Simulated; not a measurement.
# KF (Carobbiite): electronic free energy of the static lattice less the lowest against volume, fitted and tested on a withheld row

System: KF (Carobbiite), 1 K and 1 F in the cell, space group Fm-3m. From the study “KF (Carobbiite): band edges against volume”.

Method: DFT PBE, scalar-relativistic, plane waves, PAW. Settings shared by all rows: cutoff 420 eV, 8×8×8 k-mesh, Gaussian occupations, smearing width 0.01 eV, band mesh 16×16×16. A parabola through the 4 points from -1.5 to 2.1 GPa with the conduction minimum at Γ gives a gap of 5.96 eV and a slope of 175 meV/GPa at zero pressure. Semilocal functionals usually give gaps that are too small, and light masses that are too light along with them. Without spin–orbit coupling the valence top is threefold; the coupling would split off one band and change the heavy-hole masses.

Each row is one run; the cell is scaled evenly and the fractional positions agree within 0.0002.

Results; the value marked ? is withheld (times on 4 threads of Arm Neoverse V1, shared host):

```
volume (Å³/atom)  electronic free energy of the static lattice less the lowest (meV/atom)   time
          16.924                                                                    54.06  1.1 s
           17.92                                                                    20.61  1.3 s
          18.716                                                                     5.86  1.4 s
          19.314                                                                     0.21  1.3 s
          20.508                                                                     0.00  1.3 s
          21.105                                                                        ?  1.4 s
```

Q: Choose a law, fit it, and give the withheld electronic free energy of the static lattice less the lowest (volume = 21.105 Å³/atom).

**Law.** Energy against volume follows the Birch–Murnaghan form, which is a polynomial in the Eulerian strain: second order (which fixes B′ at 4), a parabola in t = (V/19.314)^(−2/3) − 1. In symbols, E = c0 + c1 t + c2 t², with electronic free energy of the static lattice less the lowest in meV/atom.

**Fit.** Least squares on 5 rows gives c0 = 0.096694, c1 = 175.67 and c2 = 4452.54.

```
volume (Å³/atom)          t  computed     fit  computed − fit
          16.924   0.092059     54.06  54.003           0.057
           17.92    0.05121     20.61  20.769          -0.159
          18.716   0.021189      5.86   5.818           0.042
          19.314          0      0.21   0.097           0.113
          20.508  -0.039201      0.00   0.053          -0.053
```

The slope vanishes at t = -0.01973, so the minimum lies at V = 19.314 × (1 + t)^(−3/2) = 19.9 Å³/atom. There B = V d²E/dV² = (4/9)(1 + t)² (d²E/dt²) / V = 30.6 GPa.

**Prediction.** At volume = 21.105 Å³/atom, t = -0.057406, so the law predicts 4.685 meV/atom. The computed value is 4.22 meV/atom, 0.465 below the prediction. The row lies beyond the fitted rows, so this is an extrapolation. The miss is 4.9 times the rms residual of the fit, 0.096.

So the prediction fails: the law follows the fitted rows but not this one.

[Launcher and loader lines and one remark on files are left out of these logs.]

[Logs are printed without paths, hosts, clocks, repeated set-up lines and the standing remarks that a program may print on its own settings, such as how far it seeks lower states.]

[Hosts, paths, dates, database ids (printed as entryN), source tags and the programs' standing remarks are cut or masked in the printed files.]
